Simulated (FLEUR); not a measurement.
# EuO: orders along a scan of the volume

Wanted: the trend of the moments of EuO with the volume.

Method: LDA (VWN) with U = 6 eV on Eu f; all-electron FLAPW, Dirac cores, scalar-relativistic bands, in FLEUR MaX-R8.1.

## 1. The starting structure

It takes space group Fm-3m (No. 225, cubic). The conventional cell has a = 5.144 Å, b = 5.144 Å, c = 5.144 Å, α = 90.00°, β = 90.00°, γ = 90.00°. Eu has 6 O at 2.57 Å nearest. Nearest to O lie 6 Eu at 2.57 Å. Farther neighbours and most contacts between anions are not listed.

Structure file:

```xyz
2
Lattice="0.0000 2.5720 2.5720 2.5720 0.0000 2.5720 2.5720 2.5720 0.0000" Properties=species:S:1:pos:R:3 pbc="T T T"
Eu    0.0000    0.0000    0.0000
O     2.5720    2.5720    2.5720
```

## 2. Factor 1, start ferro +

The scan starts at the cell as given. A Hubbard U acts on the open shell, since semilocal functionals spread its electrons too much.

All lengths change alike; the factor is that of the volume. Atoms keep their fractional places. Spheres, Kmax and the mesh are the same at all points, the spheres being those of the tightest cell. The file n_mmp_mat seeds the f occupations with whole cubic orbitals by Hund's first rule, so that the U acts from the first pass. inpgen writes inp.xml from crystal.txt; cutoffs, mixing, functional, smearing and local orbitals are then set in the file. The k list default-1 (kpts.xml, not shown) is a Γ-centred 8×8×8 mesh; where the ranks do not divide the number of points, some are split in two of half the weight.

Contents of inp.xml:

```
<?xml version="1.0" encoding="UTF-8" standalone="no"?>
<fleurInput fleurInputVersion="0.39">
   <comment>
      EuO
   </comment>
   <calculationSetup>
      <cutoffs Kmax="3.66" Gmax="11.0" GmaxXC="11.0" numbands="0"/>
      <scfLoop itmax="110" minDistance="0.0001" maxIterBroyd="15" imix="Anderson" alpha="0.05" precondParam="0.0" spinf="2.0" sdNocoIR="T"/>
      <coreElectrons ctail="T" frcor="F" kcrel="0" coretail_lmax="0"/>
      <xcFunctional name="vwn" relativisticCorrections="F"/>
      <magnetism jspins="2"/>
      <soc l_soc="F" theta="0.0" phi="0.0" spav="F"/>
      <expertModes spex="0" secvar="F"/>
      <geometryOptimization l_f="F" forcealpha="1.0" forcemix="BFGS" epsdisp="0.00001" epsforce="0.00001"/>
      <ldaU l_linMix="F" mixParam="0.05" spinf="1.0"/>
   </calculationSetup>
   <cell>
      <bzIntegration valenceElectrons="23.0" mode="hist" fermiSmearingEnergy="0.00183747">
         <kPointListSelection listName="default-1"/>
         <xi:include xmlns:xi="http://www.w3.org/2001/XInclude" href="kpts.xml"> </xi:include>
      </bzIntegration>
      <xi:include xmlns:xi="http://www.w3.org/2001/XInclude" href="sym.xml"> </xi:include>
      <bulkLattice scale="1.0">
         <bravaisMatrix>
            <row-1>    0.0000000000000000     4.8602811061649698     4.8602811061649698</row-1>
            <row-2>    4.8602811061649698     0.0000000000000000     4.8602811061649698</row-2>
            <row-3>    4.8602811061649698     4.8602811061649698     0.0000000000000000</row-3>
         </bravaisMatrix>
      </bulkLattice>
   </cell>
   <atomSpecies>
      <species name="Europium (7.000" element="Eu" atomicNumber="63">
         <mtSphere radius="2.8" gridPoints="925" logIncrement="0.014"/>
         <atomicCutoffs lmax="10" lnonsphr="8"/>
         <electronConfig flipSpins="F">
            <coreConfig>(1s1/2) (2s1/2) (2p1/2) (2p3/2) (3s1/2) (3p1/2) (3p3/2) (4s1/2) (3d3/2) (3d5/2) (4p1/2) (4p3/2) (4d3/2) (4d5/2)</coreConfig>
            <valenceConfig>(5s1/2) (5p1/2) (5p3/2) (6s1/2) (4f5/2) (4f7/2)</valenceConfig>
            <stateOccupation state="(4f5/2)" spinUp="3.0" spinDown="0.0"/>
            <stateOccupation state="(4f7/2)" spinUp="4.0" spinDown="0.0"/>
         </electronConfig>
         <energyParameters s="6" p="6" d="5" f="4"/>
         <ldaU l="3" U="6.0" J="0.0" l_amf="F"/>
         <lo type="SCLO" l="0" n="5" eDeriv="0"/>
         <lo type="SCLO" l="1" n="5" eDeriv="0"/>
      </species>
      <species name="Oxygen (O)" element="O" atomicNumber="8">
         <mtSphere radius="1.64" gridPoints="543" logIncrement="0.02"/>
         <atomicCutoffs lmax="6" lnonsphr="4"/>
         <electronConfig flipSpins="F">
            <coreConfig>(1s1/2)</coreConfig>
            <valenceConfig>(2s1/2) (2p1/2) (2p3/2)</valenceConfig>
            <stateOccupation state="(2p1/2)" spinUp="0.666667" spinDown="0.666667"/>
            <stateOccupation state="(2p3/2)" spinUp="1.333333" spinDown="1.333333"/>
         </electronConfig>
         <energyParameters s="2" p="2" d="3" f="4"/>
      </species>
   </atomSpecies>
   <atomGroups>
      <atomGroup species="Europium (7.000">
         <relPos label="                   1">.0000000000 .0000000000 .0000000000</relPos>
         <force calculate="T" relaxXYZ="TTT"/>
      </atomGroup>
      <atomGroup species="Oxygen (O)">
         <relPos label="                   2">1.000/2.000 1.000/2.000 1.000/2.000</relPos>
         <force calculate="T" relaxXYZ="TTT"/>
      </atomGroup>
   </atomGroups>
   <output dos="F" band="F" slice="F">
      <bandDOS minEnergy="-.5*Htr" maxEnergy="0.5*Htr" sigma="0.015" storeEVData="T"/>
      <plotting iplot="0" polar="F">
         <plot TwoD="T" vec1="  1.0  0.0  0.0" vec2="  0.0  1.0  0.0" vec3="  0.0  0.0  1.0" zero="  0.0  0.0  0.0" file="plot"/>
      </plotting>
      <moessbauerParams electricFieldGradient="F" isomerShift="F" coreHyperfine="F" valenceHyperfine="F"/>
   </output>
</fleurInput>
```

Contents of crystal.txt:

```
EuO
&input film=F cartesian=F /
0.00000000000  2.57195000000  2.57195000000
2.57195000000  0.00000000000  2.57195000000
2.57195000000  2.57195000000  0.00000000000
1.8897261246
1.0 1.0 1.0

2
63 0.00000000000  0.00000000000  0.00000000000 : 7.000
8 0.50000000000  0.50000000000  0.50000000000

&kpt div1=8 div2=8 div3=8 gamma=T /
```

Started as:

```
$ OMP_NUM_THREADS=1 inpgen -f crystal.txt > inpgen.log  # inp.xml is then edited as shown
$ OMP_NUM_THREADS=1 mpirun -n 4 fleur_MPI > fleur.log
```

Output:

```text
Welcome to FLEUR        (www.flapw.de)
      MaX-Release 8.1          (www.max-centre.eu)

 ========== k-point set info ==========
 Selected k-point list: default-1
 k-point list type: mesh
 0 x 0 x 0
 Number of k points: 32

 ------------Calculation Setup---------------------------
 Number of MPI-tasks      :            4
 Number of PE/node        :            4
 Number of OMP-threads    :            1
 k-points in parallel     :            4
 pe's per k-point         :            1
 No of k-point loops      :            8
 Eigenvalue solver        :       lapack
 Number of basis functions:          212
 Approximate size of matrices (H+S) per k-point:         0.001 GB
 --------------------------------------------------------
 Iteration:     1   Distance:      19.31472621 me/bohr^3
 Iteration:     2   Distance:      15.80360858 me/bohr^3
 Iteration:     3   Distance:       6.35756298 me/bohr^3
 Iteration:     4   Distance:       5.77223963 me/bohr^3
 Iteration:     5   Distance:       3.82564402 me/bohr^3
 Iteration:     6   Distance:       0.91805583 me/bohr^3
 Iteration:     7   Distance:       0.61938101 me/bohr^3
 Iteration:     8   Distance:       0.13009859 me/bohr^3
 Iteration:     9   Distance:       0.11940986 me/bohr^3
 Iteration:    10   Distance:       0.09355995 me/bohr^3
 Iteration:    11   Distance:       0.04891490 me/bohr^3
 Iteration:    12   Distance:       0.00980846 me/bohr^3
 Iteration:    13   Distance:       0.01229809 me/bohr^3
 Iteration:    14   Distance:       0.00097373 me/bohr^3
 Iteration:    15   Distance:       0.00024900 me/bohr^3
 Iteration:    16   Distance:       0.00023575 me/bohr^3
 Iteration:    17   Distance:       0.00015049 me/bohr^3
 Iteration:    18   Distance:       0.00003071 me/bohr^3

 ********************************************************************
 Run finished successfully
 Stop message:
   all done
 ********************************************************************

--- out.xml (last complete iteration) ---
<iteration numberForCurrentRun="   18" overallNumber="   18">
         [... left out ...]
         <bandgap value="0.1842788266" units="eV"/>
         <sumValenceSingleParticleEnergies value="-1.6853352727" units="Htr"/>
         <FermiEnergy value="0.3076415209" units="Htr"/>
         <valenceDensity>
            <mtCharges spin="1">
               <mtCharge atomType="1" total="11.1187076" s="1.0482757" p="2.9495324" d="0.2353640" f="6.8763774"/>
               <mtCharge atomType="2" total="2.5491125" s="0.7981038" p="1.7473587" d="0.0031141" f="0.0004560"/>
            </mtCharges>
            <mtCharges spin="2">
               <mtCharge atomType="1" total="4.1749109" s="1.0398108" p="2.9169725" d="0.1721538" f="0.0367385"/>
               <mtCharge atomType="2" total="2.6375605" s="0.8042353" p="1.8316417" d="0.0014076" f="0.0002293"/>
            </mtCharges>
            <spinDependentCharge spin="1" total="15.0000000" interstitial="1.3321800" mtSpheres="13.6678200"/>
            <spinDependentCharge spin="2" total="8.0000000" interstitial="1.1875286" mtSpheres="6.8124714"/>
            <totalCharge value="23.0000000000"/>
         </valenceDensity>
         [... left out ...]
         <magneticMomentsInMTSpheres units="muBohr">
            <globalMagMoment atomType="1" vec="0.00000   0.00000   6.94380"/>
            <localMagMoment atomType="1" vec="0.00000   0.00000   6.94380"/>
            <globalMagMoment atomType="2" vec="0.00000   0.00000  -0.08845"/>
            <localMagMoment atomType="2" vec="0.00000   0.00000  -0.08845"/>
         </magneticMomentsInMTSpheres>
         [... left out ...]
         <totalEnergy value="   -10920.0418475997" units="Htr">
            <sumOfEigenvalues value="    -6701.5152610401">
               <coreElectrons value="-6699.8299257674"/>
               <valenceElectrons value="-1.6853352727"/>
            </sumOfEigenvalues>
            <densityCoulombPotentialIntegral value="-18241.1533258547"/>
            <densityEffectivePotentialIntegral value="-18565.4091079269"/>
            <chargeDenXCDenIntegral value="-244.4273096252"/>
            <FockExchangeEnergyValence value="0.0000000000"/>
            <FockExchangeEnergyCore value="0.0000000000"/>
         [... left out ...]
            <dftUCorrection value="-0.7447646666"/>
            <tkbTimesEntropy value="0.0000190220"/>
            <freeEnergy value="-10920.0418666218"/>
            <extrapolationTo0K value="-10920.0418571108"/>
         </totalEnergy>
         [... left out ...]
         <ldaUDensityMatrixConvergence>
            <distance spin="1" distance="0.000000"/>
            <distance spin="2" distance="0.000000"/>
         </ldaUDensityMatrixConvergence>
         <densityConvergence units="me/bohr^3">
            <chargeDensity spin="1" distance="0.0000181429"/>
            <chargeDensity spin="2" distance="0.0000206241"/>
            <overallChargeDensity distance="0.0000237855"/>
            <spinDensity distance="0.0000307129"/>
         </densityConvergence>
      </iteration>
```

The job ended after 7.9 s (4 MPI ranks of Arm Neoverse V2, shared host; peak memory 0.19 GiB; 31 s of CPU time).

This step gave:

| Item | Value |
| --- | --- |
| free energy | -297149.4771 eV |
| program's band gap on this mesh (in a metal only a level spacing) | 0.1843 eV |
| magnetization | 7 μB |
| final state | ferromagnetic, with opposed induced moments |
| largest moment | 6.944 μB |

After 18 cycles the largest moment stands at 6.94 μB.

## 3. Factor 1, start antiferro q=(0,1/2,1/2) +-

The k list default-1 (kpts.xml, not shown) is a Γ-centred 8×4×8 mesh.

Edit inp.xml of step 2 so:

```diff
@@ -17,3 +17,3 @@
    <cell>
-      <bzIntegration valenceElectrons="23.0" mode="hist" fermiSmearingEnergy="0.00183747">
+      <bzIntegration valenceElectrons="46.0" mode="hist" fermiSmearingEnergy="0.00183747">
          <kPointListSelection listName="default-1"/>
@@ -25,4 +25,4 @@
             <row-1>    0.0000000000000000     4.8602811061649698     4.8602811061649698</row-1>
-            <row-2>    4.8602811061649698     0.0000000000000000     4.8602811061649698</row-2>
-            <row-3>    4.8602811061649698     4.8602811061649698     0.0000000000000000</row-3>
+            <row-2>    9.7205622123299396     0.0000000000000000     9.7205622123299396</row-2>
+            <row-3>    9.7205622123299396     4.8602811061649698     4.8602811061649698</row-3>
          </bravaisMatrix>
@@ -39,2 +39,16 @@
             <stateOccupation state="(4f7/2)" spinUp="4.0" spinDown="0.0"/>
+         </electronConfig>
+         <energyParameters s="6" p="6" d="5" f="4"/>
+         <ldaU l="3" U="6.0" J="0.0" l_amf="F"/>
+         <lo type="SCLO" l="0" n="5" eDeriv="0"/>
+         <lo type="SCLO" l="1" n="5" eDeriv="0"/>
+      </species>
+      <species name="Europium (-7.000" element="Eu" atomicNumber="63">
+         <mtSphere radius="2.8" gridPoints="925" logIncrement="0.014"/>
+         <atomicCutoffs lmax="10" lnonsphr="8"/>
+         <electronConfig flipSpins="F">
+            <coreConfig>(1s1/2) (2s1/2) (2p1/2) (2p3/2) (3s1/2) (3p1/2) (3p3/2) (4s1/2) (3d3/2) (3d5/2) (4p1/2) (4p3/2) (4d3/2) (4d5/2)</coreConfig>
+            <valenceConfig>(5s1/2) (5p1/2) (5p3/2) (6s1/2) (4f5/2) (4f7/2)</valenceConfig>
+            <stateOccupation state="(4f5/2)" spinUp="0.0" spinDown="3.0"/>
+            <stateOccupation state="(4f7/2)" spinUp="0.0" spinDown="4.0"/>
          </electronConfig>
@@ -62,4 +76,12 @@
       </atomGroup>
+      <atomGroup species="Europium (-7.000">
+         <relPos label="                   2">.0000000000 1.000/2.000 .0000000000</relPos>
+         <force calculate="T" relaxXYZ="TTT"/>
+      </atomGroup>
       <atomGroup species="Oxygen (O)">
-         <relPos label="                   2">1.000/2.000 1.000/2.000 1.000/2.000</relPos>
+         <relPos label="                   3">1.000/2.000 .0000000000 1.000/2.000</relPos>
+         <force calculate="T" relaxXYZ="TTT"/>
+      </atomGroup>
+      <atomGroup species="Oxygen (O)">
+         <relPos label="                   4">1.000/2.000 1.000/2.000 1.000/2.000</relPos>
          <force calculate="T" relaxXYZ="TTT"/>
```

Contents of crystal.txt:

```
EuO
&input film=F cartesian=F /
0.00000000000  2.57195000000  2.57195000000
5.14390000000  0.00000000000  5.14390000000
5.14390000000  2.57195000000  2.57195000000
1.8897261246
1.0 1.0 1.0

4
63 0.00000000000  0.00000000000  0.00000000000 : 7.000
63 0.00000000000  0.50000000000  0.00000000000 : -7.000
8 0.50000000000  0.00000000000  0.50000000000
8 0.50000000000  0.50000000000  0.50000000000

&kpt div1=8 div2=4 div3=8 gamma=T /
```

Output:

```text
[banner, memory and clock lines left out]
Welcome to FLEUR        (www.flapw.de)
      MaX-Release 8.1          (www.max-centre.eu)

 ========== k-point set info ==========
 Selected k-point list: default-1
 k-point list type: mesh
 0 x 0 x 0
 Number of k points: 80

 [... set-up left out ...]
 Iteration:     1   Distance:      19.22815265 me/bohr^3
 Iteration:     2   Distance:      15.76971023 me/bohr^3
 Iteration:     3   Distance:       6.35685071 me/bohr^3
 Iteration:     4   Distance:       5.70113361 me/bohr^3
 Iteration:     5   Distance:       3.80468488 me/bohr^3
 Iteration:     6   Distance:       0.93484209 me/bohr^3
 Iteration:     7   Distance:       0.90966425 me/bohr^3
 Iteration:     8   Distance:       0.47200972 me/bohr^3
[... lines left out ...]
 Iteration:    12   Distance:       0.01182521 me/bohr^3
 Iteration:    13   Distance:       0.00562290 me/bohr^3
 Iteration:    14   Distance:       0.00068493 me/bohr^3
 Iteration:    15   Distance:       0.00021044 me/bohr^3
 Iteration:    16   Distance:       0.00016698 me/bohr^3
 Iteration:    17   Distance:       0.00003990 me/bohr^3

 ********************************************************************
 Run finished successfully
 Stop message:
   all done
 ********************************************************************

--- out.xml (last complete iteration) ---
<iteration numberForCurrentRun="   17" overallNumber="   17">
         [... left out ...]
         <bandgap value="0.5844553455" units="eV"/>
         <sumValenceSingleParticleEnergies value="-3.3240193164" units="Htr"/>
         <FermiEnergy value="0.3117954425" units="Htr"/>
         [... left out ...]
         <magneticMomentsInMTSpheres units="muBohr">
            <globalMagMoment atomType="1" vec="0.00000   0.00000   6.91190"/>
            <globalMagMoment atomType="2" vec="0.00000   0.00000  -6.91190"/>
            <globalMagMoment atomType="3" vec="0.00000   0.00000   0.02968"/>
            <globalMagMoment atomType="4" vec="0.00000   0.00000  -0.02968"/>
         </magneticMomentsInMTSpheres>
         [... left out ...]
         <totalEnergy value="   -21840.0821024757" units="Htr">
            <sumOfEigenvalues value="   -13402.7256980818">
               <coreElectrons value="-13399.4016787654"/>
               <valenceElectrons value="-3.3240193164"/>
            </sumOfEigenvalues>
         [... left out ...]
            <freeEnergy value="-21840.0821049117"/>
            <extrapolationTo0K value="-21840.0821036937"/>
         </totalEnergy>
         [... left out ...]
         <ldaUDensityMatrixConvergence>
            <distance spin="1" distance="0.000001"/>
            <distance spin="2" distance="0.000001"/>
         </ldaUDensityMatrixConvergence>
         <densityConvergence units="me/bohr^3">
            <chargeDensity spin="1" distance="0.0000258584"/>
            <chargeDensity spin="2" distance="0.0000258584"/>
            <overallChargeDensity distance="0.0000399006"/>
            <spinDensity distance="0.0000329024"/>
         </densityConvergence>
      </iteration>
```

It took 58 s on 4 MPI ranks; peak memory 0.42 GiB.

Spin moment in the muffin-tin sphere by atom:

| atom | spin moment in the muffin-tin sphere (μB) |
| --- | --- |
| Eu1 | 6.91 |
| Eu2 | -6.91 |
| O3 | 0.03 |
| O4 | -0.03 |

Read from the output:

| Quantity | Value |
| --- | --- |
| free energy | -594298.9098 eV |
| program's band gap on this mesh (in a metal only a level spacing) | 0.5845 eV |
| magnetization | 0 μB |
| final state | antiferromagnetic |

After 17 cycles the largest moment stands at 6.91 μB.

[end of part 1 of 2]

[Logs and program files are shortened in this print: banners, set-up blocks, solver, clock and traceback lines can be left out without a mark of their own.]

[Logs are printed without paths, hosts, clocks, repeated set-up lines and the standing remarks that a program may print on its own settings, such as how far it seeks lower states.]

[Hosts, paths, dates, database ids (printed as entryN), source tags and the programs' standing remarks are cut or masked in the printed files.]

[Where a cell is said to come from a database of computed structures, the database is the Materials Project.]
